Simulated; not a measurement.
# Cost against accuracy in the optics of AlN

Settings are changed, step by step, from a base run on AlN. The cell comes from an older database entry, whose edges can differ from later determinations, mostly by under a per cent.

Main program and level: unnamed code; DFT, PBE, plane-wave PAW, default files, scalar-relativistic, independent-particle optical response without local fields.

The database entry behind the starting cell differs from later determinations by our own check (inner coordinate u about 0.002 short), so it need not match the best structure at ambient conditions.

## 1. The starting structure

It takes space group P6_3mc (No. 186, hexagonal). Conventional cell: a = 3.113 Å, b = 3.113 Å, c = 4.981 Å, α = 90.00°, β = 90.00°, γ = 120.00°. Nearest to Al lie 4 N at 1.89 Å. N has 4 Al at 1.89 Å nearest. Farther neighbours and most contacts between anions are not listed.

Coordinates:

```cif
data_structure
_symmetry_space_group_name_H-M 'P 1'
_symmetry_Int_Tables_number 1
_cell_length_a 3.1130
_cell_length_b 3.1130
_cell_length_c 4.9810
_cell_angle_alpha 90.000
_cell_angle_beta 90.000
_cell_angle_gamma 120.000
_cell_volume 41.80
loop_
_atom_site_label
_atom_site_type_symbol
_atom_site_fract_x
_atom_site_fract_y
_atom_site_fract_z
_atom_site_occupancy
Al1 Al 0.66667 0.33333 0.50000 1
Al2 Al 0.33333 0.66667 0.00000 1
N3 N 0.66667 0.33333 0.88000 1
N4 N 0.33333 0.66667 0.38000 1
```

## 2. Spectrum

The spectrum is a sum over vertical transitions between filled and empty bands at the fixed density, so many empty bands are needed.

The input, input.yaml:

```yaml
crystal:
  lattice:
    - [3.113, 0.0, 0.0]
    - [-1.5565, 2.695937082, 0.0]
    - [0.0, 0.0, 4.981]
  atoms:
    - { symbol: Al, position: [0.6666666667, 0.3333333333, 0.5] }
    - { symbol: Al, position: [0.3333333333, 0.6666666667, 0.0] }
    - { symbol: "N", position: [0.6666666667, 0.3333333333, 0.88] }
    - { symbol: "N", position: [0.3333333333, 0.6666666667, 0.38] }
kpoints:
  mp_grid: { grid: [9, 9, 5] }
scf:
  occupations: { method: fixed }
hamiltonian:
  xc: pbe
  pseudopotentials: { kind: paw }
output:
  optics:
    e_range: [0, 14]
    de: 0.05
    sigma: 0.1
    nscf_kmesh: { grid: [9, 9, 5] }
    bands: { spectra_wanted_up_to: 14 }
```

Launch:

```sh
$ dft run input.yaml --threads 4 --pin off --max-ram 8192MiB --backend cpu --events-out ev --progress --plain --runs-dir out
```

Numbers of over 12 decimals in the logs are rounded to 6 here.

The program printed:

```text
[...]
Crystal: 4 atoms, lattice volume = 41.803 Å³
Basis set: ecut = 420 eV, 809 PW (Γ)
Bands: 12, of which v1, the nominal top of the filled ones, is band 8 counted from 1 (7 counted from 0)
[...]
Space group: P63mc (ITA 186), of the structure as read, at distance tolerance 3.5e-5 Å
k-points: 36 of 405 (time reversal used)
[...]
preconditioner: auto → none  [insulator: Δε(μ)=4.209 eV  Ē_g=13.125 eV  n_scr=2 (ndim 8)  ℏωp=23.0 eV  f_vac=0.000  ε∞_Penn≈4.1]
[...]
SCF 1 converged in 7 iterations: F = -1848.498044 eV  dr2 = 7.96e-13
[...]
SCF converged after 7 iterations
Free energy (F): -1848.498044 eV
[...]
Fermi energy:    7.119479 eV
[...]
(head of the table of spectra)
# eps_inf(xx yy zz) = 4.590038 4.590038 4.772444
# eps_inf_bands = all
# eps_inf_summed_bands(xx yy zz) = 4.519107 4.519107 4.701527
# eps_inf_completed(xx yy zz) = 4.590038 4.590038 4.772444
# k_sum = mesh_cells
# eps2_relative_error = 0.0006
# eps_inf_relative_error = 0.0046
# f_sum_n_eff(xx yy zz) = 11.423306 11.423306 11.396178 of n_electrons = 16.000000
# f_sum_n_eff_momentum_only(xx yy zz) = 12.440962 12.440962 12.445817
# n_bands = 24
# n_bands_set_by = photon_energy
# valid_up_to_ev = 20.407008
# evaluated_top_ev = 39.450000
# all_electron_strengths = true
# band_completion = completed
# lanczos_steps = 6
# wanted_up_to_ev = 14.000000
# change_inside_cells = 0.0003 (estimated)
```

Elapsed: 33 s, on 4 threads of AMD EPYC (Zen 3), shared host; peak memory 0.56 GiB.

Read-outs, printed or worked out from the files:

- electronic dielectric constant ε∞, mean over x, y and z (by symmetry where fewer were run): 4.651
- absorption onset, first axis (α over 10⁴ cm⁻¹, or the direct gap if that lies higher): 4.380 eV
- main peak of Im epsilon, first axis: 7.958 eV
- least direct gap on the mesh: 4.213 eV
- bands summed: 24
- spectra valid up to: 20.41 eV
- program's estimate of the k-sum error in Im epsilon: 0.06 %
- electrons in the f-sum: 11.42

The Im ε has structure finer than the step of the table below, so its rows give means over 0.5 eV, whole bins alone (the curve runs from 0 to 14 eV). Peaks (eV: height): E ∥ x or y 7.95: 10.0, 10.80: 7.47, 11.80: 6.01; E ∥ z 6.70: 10.2, 7.50: 10.1, 9.90: 7.65, 10.60: 6.34, 11.80: 7.90.

The Im ε by photon energy; means over each step:

| photon energy (eV) | E ∥ x or y | E ∥ z |
| --- | --- | --- |
| 3.5 | 0 | 0 |
| 4.0 | 4.0e-4 | 0.0239 |
| 4.5 | 0.326 | 0.538 |
| 5.0 | 0.800 | 0.895 |
| 5.5 | 1.04 | 1.14 |
| 6.0 | 2.07 | 3.27 |
| 6.5 | 4.50 | 8.67 |
| 7.0 | 6.73 | 9.27 |
| 7.5 | 8.52 | 9.07 |
| 8.0 | 9.20 | 5.14 |
| 8.5 | 6.40 | 3.62 |
| 9.0 | 5.77 | 4.03 |
| 9.5 | 4.04 | 6.34 |
| 10.0 | 4.55 | 6.41 |
| 10.5 | 5.29 | 5.43 |
| 11.0 | 5.89 | 4.17 |
| 11.5 | 4.85 | 4.99 |
| 12.0 | 5.52 | 6.37 |
| 12.5 | 5.41 | 4.84 |
| 13.0 | 4.69 | 4.25 |
| 13.5 | 3.52 | 2.98 |

## 3. Scissors of 0.4 eV

A scissors shift moves all empty bands up rigidly, as a cheap stand-in for the quasiparticle correction.

input.yaml: that of step 2 with these lines changed.

```diff
@@ -22,2 +22,3 @@
     sigma: 0.1
+    scissors: 0.4
     nscf_kmesh: { grid: [9, 9, 5] }
```

The program printed:

```text
[...]
Crystal: 4 atoms, lattice volume = 41.803 Å³
Basis set: ecut = 420 eV, 809 PW (Γ)
Bands: 12, of which v1, the nominal top of the filled ones, is band 8 counted from 1 (7 counted from 0)
[...]
k-points: 36 of 405 (time reversal used)
[...]
SCF 1 converged in 7 iterations: F = -1848.498044 eV  dr2 = 7.96e-13
[...]
SCF converged after 7 iterations
Free energy (F): -1848.498044 eV
[...]
Fermi energy:    7.119479 eV
[...]
(head of the table of spectra)
# eps_inf(xx yy zz) = 4.437468 4.437468 4.606464
# eps_inf_bands = all
# eps_inf_summed_bands(xx yy zz) = 4.358916 4.358916 4.528536
# eps_inf_completed(xx yy zz) = 4.437468 4.437468 4.606464
# k_sum = mesh_cells
# eps2_relative_error = 0.0006
# eps_inf_relative_error = 0.0048
# f_sum_n_eff(xx yy zz) = 11.223562 11.223562 11.219437 of n_electrons = 16.000000
# f_sum_n_eff_momentum_only(xx yy zz) = 12.277337 12.277337 12.310175
# n_bands = 23
# n_bands_set_by = photon_energy
# valid_up_to_ev = 20.806895
# evaluated_top_ev = 39.450000
# all_electron_strengths = true
# band_completion = completed
# lanczos_steps = 6
# wanted_up_to_ev = 14.000000
# change_inside_cells = 0.0003 (estimated)
```

It took 42 s on 4 threads; peak memory 0.55 GiB.

Read-outs, printed or worked out from the files:

- electronic dielectric constant ε∞, mean over x, y and z (by symmetry where fewer were run): 4.494
- absorption onset, first axis (α over 10⁴ cm⁻¹, or the direct gap if that lies higher): 4.774 eV
- main peak of Im epsilon, first axis: 8.358 eV
- least direct gap on the mesh: 4.613 eV
- bands summed: 23
- spectra valid up to: 20.81 eV
- electrons in the f-sum: 11.22

The Im ε, E ∥ x or y has structure finer than the step of the table below, so its rows give means over 0.5 eV, whole bins alone (the curve runs from 0 to 14 eV). Peaks (eV: height): base run 7.95: 10.0, 10.80: 7.47, 11.80: 6.01; scissors of 0.4 eV 8.35: 10.0, 11.20: 7.47, 12.20: 6.01.

The runs together, line E ∥ x or y. Table of Im ε, E ∥ x or y by photon energy; means over each step:

| photon energy (eV) | base run | scissors of 0.4 eV |
| --- | --- | --- |
| 4.0 | 4.0e-4 | 0 |
| 4.5 | 0.326 | 0.00604 |
| 5.0 | 0.800 | 0.457 |
| 5.5 | 1.04 | 0.854 |
| 6.0 | 2.07 | 1.09 |
| 6.5 | 4.50 | 2.54 |
| 7.0 | 6.73 | 4.93 |
| 7.5 | 8.52 | 7.18 |
| 8.0 | 9.20 | 8.76 |
| 8.5 | 6.40 | 8.90 |
| 9.0 | 5.77 | 6.06 |
| 9.5 | 4.04 | 5.56 |
| 10.0 | 4.55 | 3.86 |
| 10.5 | 5.29 | 4.73 |
| 11.0 | 5.89 | 5.81 |
| 11.5 | 4.85 | 5.23 |
| 12.0 | 5.52 | 5.23 |
| 12.5 | 5.41 | 5.45 |
| 13.0 | 4.69 | 5.22 |
| 13.5 | 3.52 | 4.56 |

ε∞ goes from 4.65 to 4.49, the least direct gap goes from 4.21 to 4.61 eV, the onset goes from 4.38 to 4.77 eV and the main peak goes from 7.96 to 8.36 eV, at 1.3 times the base run's time.

## 4. Scissors of 0.8 eV

The gap is opened by hand; the transitions move up and the static response falls.

input.yaml: that of step 3 with these lines changed.

```diff
@@ -22,3 +22,3 @@
     sigma: 0.1
-    scissors: 0.4
+    scissors: 0.8
     nscf_kmesh: { grid: [9, 9, 5] }
```

The program printed:

```text
[...]
Crystal: 4 atoms, lattice volume = 41.803 Å³
Basis set: ecut = 420 eV, 809 PW (Γ)
Bands: 12, of which v1, the nominal top of the filled ones, is band 8 counted from 1 (7 counted from 0)
[...]
k-points: 36 of 405 (time reversal used)
[...]
SCF 1 converged in 7 iterations: F = -1848.498044 eV  dr2 = 7.96e-13
[...]
SCF converged after 7 iterations
Free energy (F): -1848.498044 eV
[...]
Fermi energy:    7.119479 eV
[...]
(head of the table of spectra)
# eps_inf(xx yy zz) = 4.298628 4.298628 4.455594
# eps_inf_bands = all
# eps_inf_summed_bands(xx yy zz) = 4.220935 4.220935 4.378516
# eps_inf_completed(xx yy zz) = 4.298628 4.298628 4.455594
# k_sum = mesh_cells
# eps2_relative_error = 0.0006
# eps_inf_relative_error = 0.0048
# f_sum_n_eff(xx yy zz) = 11.223562 11.223562 11.219437 of n_electrons = 16.000000
# f_sum_n_eff_momentum_only(xx yy zz) = 12.277337 12.277337 12.310175
# n_bands = 23
# n_bands_set_by = photon_energy
# valid_up_to_ev = 21.206895
# evaluated_top_ev = 39.850000
# all_electron_strengths = true
# band_completion = completed
# lanczos_steps = 6
# wanted_up_to_ev = 14.000000
# change_inside_cells = 0.0003 (estimated)
```

Run time: 43 s. Hardware: 4 threads; peak memory 0.55 GiB.

Numbers from this step:

| Item | Value |
| --- | --- |
| electronic dielectric constant ε∞, mean over x, y and z (by symmetry where fewer were run) | 4.351 |
| absorption onset, first axis (α over 10⁴ cm⁻¹, or the direct gap if that lies higher) | 5.169 eV |
| main peak of Im epsilon, first axis | 8.758 eV |
| least direct gap on the mesh | 5.013 eV |
| spectra valid up to | 21.21 eV |

The Im ε, E ∥ x or y has structure finer than the step of the table below, so its rows give means over 0.5 eV, whole bins alone (the curve runs from 0 to 14 eV). Peaks (eV: height): base run 7.95: 10.0, 10.80: 7.47, 11.80: 6.01; scissors of 0.8 eV 8.75: 10.0, 11.60: 7.47, 12.60: 6.01.

The runs together, line E ∥ x or y. Im ε, E ∥ x or y against photon energy; means over each step:

```
photon energy (eV)  base run  scissors of 0.8 eV
               4.0    4.0e-4                   0
               4.5     0.326                   0
               5.0     0.800              0.0364
               5.5      1.04               0.576
               6.0      2.07               0.904
               6.5      4.50                1.17
               7.0      6.73                3.05
               7.5      8.52                5.31
               8.0      9.20                7.65
               8.5      6.40                9.07
               9.0      5.77                8.29
               9.5      4.04                5.89
              10.0      4.55                5.21
              10.5      5.29                3.90
              11.0      5.89                4.77
              11.5      4.85                6.30
              12.0      5.52                4.67
              12.5      5.41                5.53
              13.0      4.69                5.46
              13.5      3.52                5.08
```

ε∞ goes from 4.65 to 4.35, the least direct gap goes from 4.21 to 5.01 eV, the onset goes from 4.38 to 5.17 eV and the main peak goes from 7.96 to 8.76 eV, at 1.3 times the base run's time.

## 5. Scissors of 1.2 eV

input.yaml: that of step 4 with these lines changed.

```diff
@@ -22,3 +22,3 @@
     sigma: 0.1
-    scissors: 0.8
+    scissors: 1.2
     nscf_kmesh: { grid: [9, 9, 5] }
```

The program printed:

```text
[...]
Crystal: 4 atoms, lattice volume = 41.803 Å³
Basis set: ecut = 420 eV, 809 PW (Γ)
Bands: 12, of which v1, the nominal top of the filled ones, is band 8 counted from 1 (7 counted from 0)
[...]
k-points: 36 of 405 (time reversal used)
[...]
SCF 1 converged in 7 iterations: F = -1848.498044 eV  dr2 = 7.96e-13
[...]
SCF converged after 7 iterations
Free energy (F): -1848.498044 eV
[...]
Fermi energy:    7.119479 eV
[...]
(head of the table of spectra)
# eps_inf(xx yy zz) = 4.171418 4.171418 4.317838
# eps_inf_bands = all
# eps_inf_summed_bands(xx yy zz) = 4.094563 4.094563 4.241588
# eps_inf_completed(xx yy zz) = 4.171418 4.171418 4.317838
# k_sum = mesh_cells
# eps2_relative_error = 0.0006
# eps_inf_relative_error = 0.0048
# f_sum_n_eff(xx yy zz) = 11.223562 11.223562 11.219437 of n_electrons = 16.000000
# f_sum_n_eff_momentum_only(xx yy zz) = 12.277337 12.277337 12.310175
# n_bands = 23
# n_bands_set_by = photon_energy
# valid_up_to_ev = 21.606895
# evaluated_top_ev = 40.250000
# all_electron_strengths = true
# band_completion = completed
# lanczos_steps = 6
# wanted_up_to_ev = 14.000000
# change_inside_cells = 0.0003 (estimated)
```

Elapsed: 41 s, on 4 threads; peak memory 0.55 GiB; 2 min of CPU time.

Numbers from this step:

```
electronic dielectric constant ε∞, mean over x, y and z (by symmetry where fewer were run) : 4.220
absorption onset, first axis (α over 10⁴ cm⁻¹, or the direct gap if that lies higher)      : 5.565 eV
main peak of Im epsilon, first axis                                                        : 9.158 eV
least direct gap on the mesh                                                               : 5.413 eV
spectra valid up to                                                                        : 21.61 eV
```

The Im ε, E ∥ x or y has structure finer than the step of the table below, so its rows give means over 0.5 eV, whole bins alone (the curve runs from 0 to 14 eV). Peaks (eV: height): base run 7.95: 10.0, 10.80: 7.47, 11.80: 6.01; scissors of 1.2 eV 9.15: 10.0, 12.00: 7.47, 13.00: 6.01.

The runs together, line E ∥ x or y. The Im ε, E ∥ x or y by photon energy; means over each step:

```
photon energy (eV)  base run  scissors of 1.2 eV
               4.0    4.0e-4                   0
               4.5     0.326                   0
               5.0     0.800                   0
               5.5      1.04               0.106
               6.0      2.07               0.668
               6.5      4.50               0.951
               7.0      6.73                1.36
               7.5      8.52                3.54
               8.0      9.20                5.75
               8.5      6.40                8.06
               9.0      5.77                9.31
               9.5      4.04                7.55
              10.0      4.55                5.83
              10.5      5.29                4.82
              11.0      5.89                4.08
              11.5      4.85                4.78
              12.0      5.52                6.52
              12.5      5.41                4.42
              13.0      4.69                5.66
              13.5      3.52                5.54
```

ε∞ goes from 4.65 to 4.22, the least direct gap goes from 4.21 to 5.41 eV, the onset goes from 4.38 to 5.56 eV and the main peak goes from 7.96 to 9.16 eV, at about the same cost.

## 6. Scissors of 1.6 eV

input.yaml: that of step 5 with these lines changed.

```diff
@@ -22,3 +22,3 @@
     sigma: 0.1
-    scissors: 1.2
+    scissors: 1.6
     nscf_kmesh: { grid: [9, 9, 5] }
```

The program printed:

```text
[...]
Crystal: 4 atoms, lattice volume = 41.803 Å³
Basis set: ecut = 420 eV, 809 PW (Γ)
Bands: 12, of which v1, the nominal top of the filled ones, is band 8 counted from 1 (7 counted from 0)
[...]
k-points: 36 of 405 (time reversal used)
[...]
SCF 1 converged in 7 iterations: F = -1848.498044 eV  dr2 = 7.96e-13
[...]
SCF converged after 7 iterations
Free energy (F): -1848.498044 eV
[...]
Fermi energy:    7.119479 eV
[...]
(head of the table of spectra)
# eps_inf(xx yy zz) = 4.054884 4.054884 4.191533
# eps_inf_bands = all
# eps_inf_summed_bands(xx yy zz) = 3.968409 3.968409 4.106981
# eps_inf_completed(xx yy zz) = 4.054884 4.054884 4.191533
# k_sum = mesh_cells
# eps2_relative_error = 0.0006
# eps_inf_relative_error = 0.0053
# f_sum_n_eff(xx yy zz) = 11.001548 11.001548 11.032042 of n_electrons = 16.000000
# f_sum_n_eff_momentum_only(xx yy zz) = 12.092561 12.092561 12.160871
# n_bands = 22
# n_bands_set_by = photon_energy
# valid_up_to_ev = 19.911943
# evaluated_top_ev = 39.500000
# all_electron_strengths = true
# band_completion = completed
# lanczos_steps = 6
# wanted_up_to_ev = 14.000000
# change_inside_cells = 0.0004 (estimated)
```

Elapsed: 39 s, on 4 threads; peak memory 0.54 GiB.

Numbers from this step:

| Item | Value |
| --- | --- |
| electronic dielectric constant ε∞, mean over x, y and z (by symmetry where fewer were run) | 4.100 |
| absorption onset, first axis (α over 10⁴ cm⁻¹, or the direct gap if that lies higher) | 5.961 eV |
| main peak of Im epsilon, first axis | 9.558 eV |
| least direct gap on the mesh | 5.813 eV |
| bands summed | 22 |
| spectra valid up to | 19.91 eV |
| electrons in the f-sum | 11.00 |

(Continued in part 2 of 2.)

[Logs are printed without paths, hosts, clocks, repeated set-up lines and the standing remarks that a program may print on its own settings, such as how far it seeks lower states.]

[Hosts, paths, dates, database ids (printed as entryN), source tags and the programs' standing remarks are cut or masked in the printed files.]
